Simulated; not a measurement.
## ZnS (F-43m): modes against biaxial strain in the (001) plane

Wanted: the shifts of the zone-centre modes of ZnS (F-43m) with strain.

Calculated with an electronic-structure code; DFT LDA, scalar-relativistic, plane waves, PAW; PAW set soft_1.

This is a report of a sequence of runs, with most program output left out.

The database entry behind the starting cell differs from later determinations by our own check (about 0.1 % short), so it need not match the best structure at ambient conditions.

## 1. Starting point

It takes space group F-43m (No. 216, cubic). The conventional cell has a = 5.404 Å, b = 5.404 Å, c = 5.404 Å, α = 90.00°, β = 90.00°, γ = 90.00°. Nearest to S lie 4 Zn at 2.34 Å. Zn has 4 S at 2.34 Å nearest. Farther neighbours and most contacts between anions are not listed.

As a file:

```cif
data_structure
_symmetry_space_group_name_H-M 'P 1'
_symmetry_Int_Tables_number 1
_cell_length_a 3.8212
_cell_length_b 3.8212
_cell_length_c 3.8212
_cell_angle_alpha 60.000
_cell_angle_beta 60.000
_cell_angle_gamma 60.000
_cell_volume 39.45
loop_
_atom_site_label
_atom_site_type_symbol
_atom_site_fract_x
_atom_site_fract_y
_atom_site_fract_z
_atom_site_occupancy
S1 S 0.00000 0.00000 0.00000 1
Zn2 Zn 0.75000 0.75000 0.75000 1
```

## 2. Relaxation

Harmonic phonons are second derivatives at a point where the forces vanish, and they are wanted at zero stress, so atoms and cell are relaxed first.

input.yaml

```yaml
crystal:
  lattice:
    - [0.0, 2.702, 2.702]
    - [2.702, 0.0, 2.702]
    - [2.702, 2.702, 0.0]
  atoms:
    - { symbol: S, position: [0.0, 0.0, 0.0] }
    - { symbol: Zn, position: [0.75, 0.75, 0.75] }
kpoints:
  mp_grid: { grid: [10, 10, 10] }
hamiltonian:
  xc: lda
  pseudopotentials: { kind: paw, paw: { folder: soft_1 }, xc_functional: pbe }
scf:
  occupations: { method: gaussian, width: 0.02 }
output:
  forces: true
  stress: true
  eigenvalues: true
  write_density: true
  write_potential: true
  elf: true
  volumetric_format: npy
relax:
  adjacent_minimum: "off"
  f_tol: 0.005
  max_steps: 80
  cell: { stress_tol: 0.05 }
```

Started as:

```sh
> dft run input.yaml --threads 4 --pin off --max-ram 10240MiB --backend cpu --events-out ev --progress --plain --runs-dir out
```

Run time: 3.9 s. Hardware: 4 threads of Arm Neoverse V2, shared host; peak memory 0.34 GiB; 14 s of CPU time.

Step by step:

```csv
step,energy less that of the first step (eV),largest force component (eV/Å),pressure (GPa),volume (Å³)
1,0.0000,0.0000,-4.55,39.45
2,-0.0291,0.0000,-2.03,38.08
3,-0.0354,0.0000,0.24,37.04
4,-0.0354,0.0000,-0.01,37.15
5*,-0.0346,0.0000,-0.01,37.15
```

Relaxation steps marked * repeat the geometry before them on a plane-wave basis chosen anew for their cell, so energy and pressure can jump there.

Forces are held to the 24 operations that the run works with; a distortion that breaks them can't arise in this run.

```csv
"conventional cell, symmetrised",before,after,change
a (Å),5.404,5.297,-2.0 %
b (Å),5.404,5.297,-2.0 %
c (Å),5.404,5.297,-2.0 %
volume (Å³/atom),19.73,18.58,-5.8 %
```

The relaxed structure:

```xyz
2
Lattice="0.0000 2.6484 2.6484 2.6484 0.0000 2.6484 2.6484 2.6484 0.0000" Properties=species:S:1:pos:R:3 pbc="T T T"
S     0.0000    0.0000    0.0000
Zn    3.9726    3.9726    3.9726
```

Numbers from this step:

```
pressure          : -0.01300 GPa
gap on the k-mesh : 2.119 eV
volume per atom   : 18.58 Å³
```

Electrostatic potential energy in the ac plane of a cell with a along [110], b along [-110] and c along [001] of the cube at fractional y = 0.000, with atoms of S and Zn within 0.2 Å of it. With pseudopotentials it is smooth inside the atoms' cores, unlike the true potential.

Ten even steps from '_' (-53 eV) to '@' (11 eV), each cell a mean:
```
----##@@@@@@@@@@**::--::==%%@@@@@@@@%%==::
==**%%@@@@@@@@@@%%**==++##@@@@@@@@@@@@##==
%%@@@@@@@@@@@@@@@@@@%%%%@@@@@@@@@@@@@@@@%%
@@@@@@@@@@@@@@@@@@@@@@@@@@@@@@@@@@@@@@@@@@
@@@@@@@@@@@@@@@@@@@@@@@@@@@@@@@@@@@@@@@@@@
@@@@@@@@@@@@@@@@@@@@@@@@@@@@@@@@@@@@@@@@@@
@@@@@@@@@@@@@@@@@@@@@@@@@@@@@@@@@@@@@@@@@@
@@@@@@@@%%%%%%@@@@@@@@@@@@@@@@%%%%@@@@@@@@
@@@@@@##++--++%%@@@@@@@@@@%%**====**%%@@@@
@@@@%%++..__..++%%@@@@@@@@##::____::##@@@@
@@@@%%==______==%%@@@@@@@@**..____..##@@@@
##%%%%**::..::**%%%%####%%##==....==%%%%##
::==##%%##**##%%##==::--**%%##****%%%%**--
==::**@@@@@@@@@@**::==--==%%@@@@@@@@%%----
```
Columns run along a (7.5 Å; values clipped at the 3rd and 97th percentile), rows up along c (5.3 Å), edges of the conventional cell, whose origin can differ from the input's. Atoms in or near the plane, at fractional coordinates: S at (0.50, 0.00), S at (0.00, 0.00), Zn at (0.75, 0.25), Zn at (0.25, 0.25).

ELF in the ac plane of a cell with a along [110], b along [-110] and c along [001] of the cube at fractional y = 0.000, with atoms of S and Zn within 0.2 Å of it. It is the smooth field of the valence electrons, not physical close to the nuclei.

Values, 8 rows by 16 columns, each cell a mean:
```
0.44 0.73 0.61 0.20 0.12 0.47 0.75 0.54 0.44 0.73 0.61 0.20 0.12 0.47 0.75 0.54
0.70 0.56 0.25 0.05 0.02 0.16 0.46 0.67 0.70 0.56 0.25 0.05 0.02 0.16 0.46 0.67
0.17 0.09 0.03 0.02 0.02 0.03 0.07 0.15 0.17 0.09 0.03 0.02 0.02 0.03 0.07 0.15
0.02 0.03 0.06 0.10 0.10 0.08 0.04 0.02 0.02 0.03 0.06 0.10 0.10 0.08 0.04 0.02
0.03 0.09 0.15 0.15 0.15 0.16 0.12 0.04 0.03 0.09 0.15 0.15 0.15 0.16 0.12 0.04
0.29 0.21 0.15 0.03 0.02 0.11 0.19 0.27 0.29 0.21 0.15 0.03 0.02 0.11 0.19 0.27
0.78 0.65 0.24 0.06 0.04 0.15 0.50 0.77 0.78 0.65 0.24 0.06 0.04 0.15 0.50 0.77
0.29 0.78 0.63 0.23 0.18 0.46 0.82 0.46 0.29 0.78 0.63 0.23 0.18 0.46 0.82 0.46
```
Columns run along a (7.5 Å), rows up along c (5.3 Å), edges of the conventional cell, whose origin can differ from the input's. Atoms in or near the plane, at fractional coordinates: S at (0.50, 0.00), S at (0.00, 0.00), Zn at (0.75, 0.25), Zn at (0.25, 0.25).

Valence density in the ac plane of a cell with a along [110], b along [-110] and c along [001] of the cube at fractional y = 0.000, with atoms of S and Zn within 0.2 Å of it. It is the smooth field of the valence electrons, not physical close to the nuclei.

Ten steps, logarithmic in the rise over the least value, from '0' (0 e/Å³) to '9' (34 e/Å³), each cell a mean:
```
222100012222210000122
221000001222210000122
110000000111100000011
000000000000000000000
000000000000000000000
000000000000000000000
000000000000000000000
000011100000000110000
000123210000002332000
001268621000014884100
111379731111125995211
221246421222223663222
232112112323221221223
122100012212321001232
```
Columns run along a (7.5 Å), rows up along c (5.3 Å), edges of the conventional cell, whose origin can differ from the input's. Atoms in or near the plane, at fractional coordinates: S at (0.50, 0.00), S at (0.00, 0.00), Zn at (0.75, 0.25), Zn at (0.25, 0.25).

In this step the volume went from 19.73 to 18.58 Å³/atom.

## 3. Tight relaxation

Phonons need small forces and stress, so the relaxation is finished with tight tolerances on 12×12×12 k points.

input.yaml

```yaml
crystal:
  lattice:
    - [0.0, 2.6484291589, 2.6484291589]
    - [2.6484291589, 0.0, 2.6484291589]
    - [2.6484291589, 2.6484291589, 0.0]
  atoms:
    - { symbol: S, position: [0.0, 0.0, 0.0] }
    - { symbol: Zn, position: [0.75, 0.75, 0.75] }
kpoints:
  mp_grid: { grid: [12, 12, 12] }
hamiltonian:
  xc: lda
  pseudopotentials: { kind: paw, paw: { folder: soft_1 }, xc_functional: pbe }
scf:
  occupations: { method: fixed }
output:
  forces: true
  stress: true
  eigenvalues: true
relax:
  adjacent_minimum: "off"
  f_tol: 0.001
  max_steps: 60
  cell: { stress_tol: 0.01 }
```

Wall time 3.2 s (4 threads); peak memory 0.35 GiB; 12 s of CPU time.

Little changed from the start: no atom moved by 0.005 Å and no cell edge by 0.1 %.

This step gave:

| Quantity | Value |
| --- | --- |
| pressure | -0.005863 GPa |

The forces vanish by symmetry and the pressure is -0.006 GPa, within the tolerances set. The cell now holds 18.58 Å³/atom.

## 4. Zone-centre response at rest

The modes at rest are the reference of the series, and the response to a field gives the dielectric tensor and the Born charges.

input.yaml, the sections that differ from step 3:

```yaml
crystal:
  lattice:
    - [0.0, 2.6483577738, 2.6483577738]
    - [2.6483577738, 0.0, 2.6483577738]
    - [2.6483577738, 2.6483577738, 0.0]
  atoms:
    - { symbol: S, position: [0.0, 0.0, 0.0] }
    - { symbol: Zn, position: [0.75, 0.75, 0.75] }
output:
  eigenvalues: true
phonons:
  method: dfpt
  dielectric: true
  rigid_motions: translations
# kpoints, hamiltonian, scf: as in step 3
# relax: removed
```

The job ended after 26 s (4 threads; peak memory 0.77 GiB; 99 s of CPU time).

This step gave:

| Property | Result |
| --- | --- |
| sum-rule residual before enforcement | 2.70e-4 eV/Å² |
| miss of the charge sum rule | 1.58e-4 e |
| estimated error of the dielectric tensor | 0.01589 |
| estimated error of the Born charges | 0.01258 e |
| point group | -43m |
| highest optical mode at the zone centre (no LO-TO term) | 290.7 cm⁻¹ |
| lowest optical zone-centre mode | 290.7 cm⁻¹ |
| mean high-frequency dielectric constant | 6.175 |
| largest Born charge (third of the trace) | -1.898 e |
| mean static dielectric constant | 8.8 |
| top of the zone-centre spectrum with the field | 347.1 cm⁻¹ |

Without the LO-TO term. Patterns of degenerate modes are one choice out of their space. The modes at Γ (shares of kinetic energy by element, %):

```csv
mode,frequency (cm⁻¹),symmetry,S %,Zn %
1,0.0,acoustic,33,67
2,0.0,acoustic,33,67
3,0.0,acoustic,33,67
4,290.7,T2,67,33
5,290.7,T2,67,33
6,290.7,T2,67,33
```

Displacements in mode 6 (290.7 cm⁻¹), the largest set to 1:
```
S1   0.00  1.00  0.00
Zn2  0.00 -0.49  0.00
```

Optical modes at the zone centre, without and with the macroscopic field of the longitudinal modes; each column is sorted by frequency, so a row need not hold one and the same mode. Modes with and without the field, by row:

```csv
rank among optical modes,no field (cm⁻¹),"q along (1, 0, 0) (cm⁻¹)"
1,290.7,290.7
2,290.7,290.7
3,290.7,347.1
```

Born charge (rows field, columns displacement) (e), principal values of the symmetric part by kind of site:

```csv
atom,atoms with these values,low,middle,high,mean
S1,1,-1.90,-1.90,-1.90,-1.90
Zn2,1,1.90,1.90,1.90,1.90
```

In full for S1:

```
-1.90  0.00  0.00
 0.00 -1.90  0.00
 0.00  0.00 -1.90
```

High-frequency dielectric tensor:

```
6.18 0.00 0.00
0.00 6.18 0.00
0.00 0.00 6.18
```

Static dielectric tensor (ions relaxed, fixed cell):

```
8.80 0.00 0.00
0.00 8.80 0.00
0.00 0.00 8.80
```

Transverse modes. Infrared lines, with heights relative to the strongest:

```csv
position (cm⁻¹),label,relative intensity
291,T2,100
```

Before it was imposed, the acoustic sum rule was missed by 2.7e-4 eV/Å² and the charge sum rule by 1.6e-4 e. Small misses are needed for a sound result but don't prove that mesh and cutoff are converged. The lowest optical mode is real, 291 cm⁻¹.

## 5. A member of the series: biaxial strain of +4 % in the (001) plane

The cell takes a biaxial strain of +4 % in the (001) plane. The strained lengths are held, while the rest of the cell and the atoms relax.

input.yaml, the sections that differ from step 4:

```yaml
crystal:
  lattice:
    - [0.0, 2.7542920847, 2.5484579287]
    - [2.7542920847, 0.0, 2.5484579287]
    - [2.7542920847, 2.7542920847, 0.0]
  atoms:
    - { symbol: S, position: [0.0, 0.0, 0.0] }
    - { symbol: Zn, position: [0.75, 0.75, 0.75] }
  conventional_axes: [[-1, 1, 1], [1, -1, 1], [1, 1, -1]]
output:
  forces: true
  stress: true
  eigenvalues: true
relax:
  adjacent_minimum: "off"
  f_tol: 0.001
  max_steps: 60
  cell: { stress_tol: 0.01, fix: [a, b, gamma] }
# kpoints, hamiltonian, scf: as in step 4
# phonons: removed
```

Run time: 8.7 s. Hardware: 4 threads; peak memory 0.41 GiB; 33 s of CPU time.

The steps of the relaxation:

```csv
step,energy less that of the first step (eV),largest force component (eV/Å),pressure (GPa),volume (Å³)
1,0.0000,0.0000,-3.32,38.67
2,-0.0017,0.0000,-2.82,38.38
3,-0.0022,0.0000,-2.39,38.14
4*,-0.0020,0.0000,-2.39,38.14
```

Relaxation steps marked * repeat the geometry before them on a plane-wave basis chosen anew for their cell, so energy and pressure can jump there.

The run keeps the 8 symmetry operations that it works with, so distortions that break them were not tested.

```csv
"conventional cell, symmetrised",before,after,change
a (Å),3.895,3.895,-0.0 %
b (Å),3.895,3.895,-0.0 %
c (Å),5.097,5.028,-1.3 %
volume (Å³/atom),19.33,19.07,-1.3 %
```

The relaxed structure:

```xyz
2
Lattice="0.0000 2.7543 2.5141 2.7543 0.0000 2.5141 2.7543 2.7543 0.0000" Properties=species:S:1:pos:R:3 pbc="T T T"
S     0.0000    0.0000    0.0000
Zn    4.1314    4.1314    3.7711
```

Numbers from this step:

```
pressure          : -2.386 GPa
gap on the k-mesh : 1.799 eV
volume per atom   : 19.07 Å³
```

The forces vanish by symmetry.

The cell shrank by 1.3 % in volume.

## 6. Modes of this member: biaxial strain of +4 % in the (001) plane

The zone-centre modes follow for biaxial strain of +4 % in the (001) plane, with the response to a field.

input.yaml, the sections that differ from step 5:

```yaml
crystal:
  lattice:
    - [0.0, 2.7542920847, 2.5140620817]
    - [2.7542920847, 0.0, 2.5140620817]
    - [2.7542920847, 2.7542920847, 0.0]
  atoms:
    - { symbol: S, position: [0.0, 0.0, 0.0] }
    - { symbol: Zn, position: [0.75, 0.75, 0.75] }
output:
  eigenvalues: true
phonons:
  method: dfpt
  dielectric: true
  rigid_motions: translations
# kpoints, hamiltonian, scf: as in step 5
# relax: removed
```

The job ended after 94 s (4 threads; peak memory 1.8 GiB; 6 min of CPU time).

This step gave:

- sum-rule residual before enforcement: 2.17e-4 eV/Å²
- miss of the charge sum rule: 2.52e-4 e
- estimated error of the dielectric tensor: 0.01674
- estimated error of the Born charges: 0.01263 e
- point group: -42m
- highest optical mode at the zone centre (no LO-TO term): 277.5 cm⁻¹
- lowest optical zone-centre mode: 268.0 cm⁻¹
- mean high-frequency dielectric constant: 6.256
- largest Born charge (third of the trace): -1.952 e
- mean static dielectric constant: 9.293
- top of the zone-centre spectrum with the field: 340.3 cm⁻¹

Without the LO-TO term. Patterns of degenerate modes are one choice out of their space. Modes at Γ, with each element's share of the kinetic energy:

```csv
mode,frequency (cm⁻¹),symmetry,S %,Zn %
1,0.0,acoustic,33,67
2,0.0,acoustic,33,67
3,0.0,acoustic,33,67
4,268.0,B2,67,33
5,277.5,E,67,33
6,277.5,E,67,33
```

Transverse modes. Infrared lines, with heights relative to the strongest:

```csv
position (cm⁻¹),label,relative intensity
268,B2,39
278,E,100
```

Without the LO-TO term the lowest optical mode is real, 268 cm⁻¹, and the highest lies at 277.5 cm⁻¹.

Between step 4 and this run (strain 4 %) the value for the highest optical mode at the zone centre (no LO-TO term) moves from 291 cm⁻¹ to 278 cm⁻¹ (-5 %).

## 7. Relaxation of a member: biaxial strain of -4 % in the (001) plane

The cell takes a biaxial strain of -4 % in the (001) plane. The strained lengths are held, while the rest of the cell and the atoms relax.

input.yaml, the sections that differ from step 6:

```yaml
crystal:
  lattice:
    - [0.0, 2.542423463, 2.7434677889]
    - [2.542423463, 0.0, 2.7434677889]
    - [2.542423463, 2.542423463, 0.0]
  atoms:
    - { symbol: S, position: [0.0, 0.0, 0.0] }
    - { symbol: Zn, position: [0.75, 0.75, 0.75] }
  conventional_axes: [[-1, 1, 1], [1, -1, 1], [1, 1, -1]]
output:
  forces: true
  stress: true
  eigenvalues: true
relax:
  adjacent_minimum: "off"
  f_tol: 0.001
  max_steps: 60
  cell: { stress_tol: 0.01, fix: [a, b, gamma] }
# kpoints, hamiltonian, scf: as in step 6
# phonons: removed
```

It took 9.9 s on 4 threads; peak memory 0.41 GiB.

[end of part 1 of 2]

[Logs are printed without paths, hosts, clocks, repeated set-up lines and the standing remarks that a program may print on its own settings, such as how far it seeks lower states.]

[Hosts, paths, dates, database ids (printed as entryN), source tags and the programs' standing remarks are cut or masked in the printed files.]
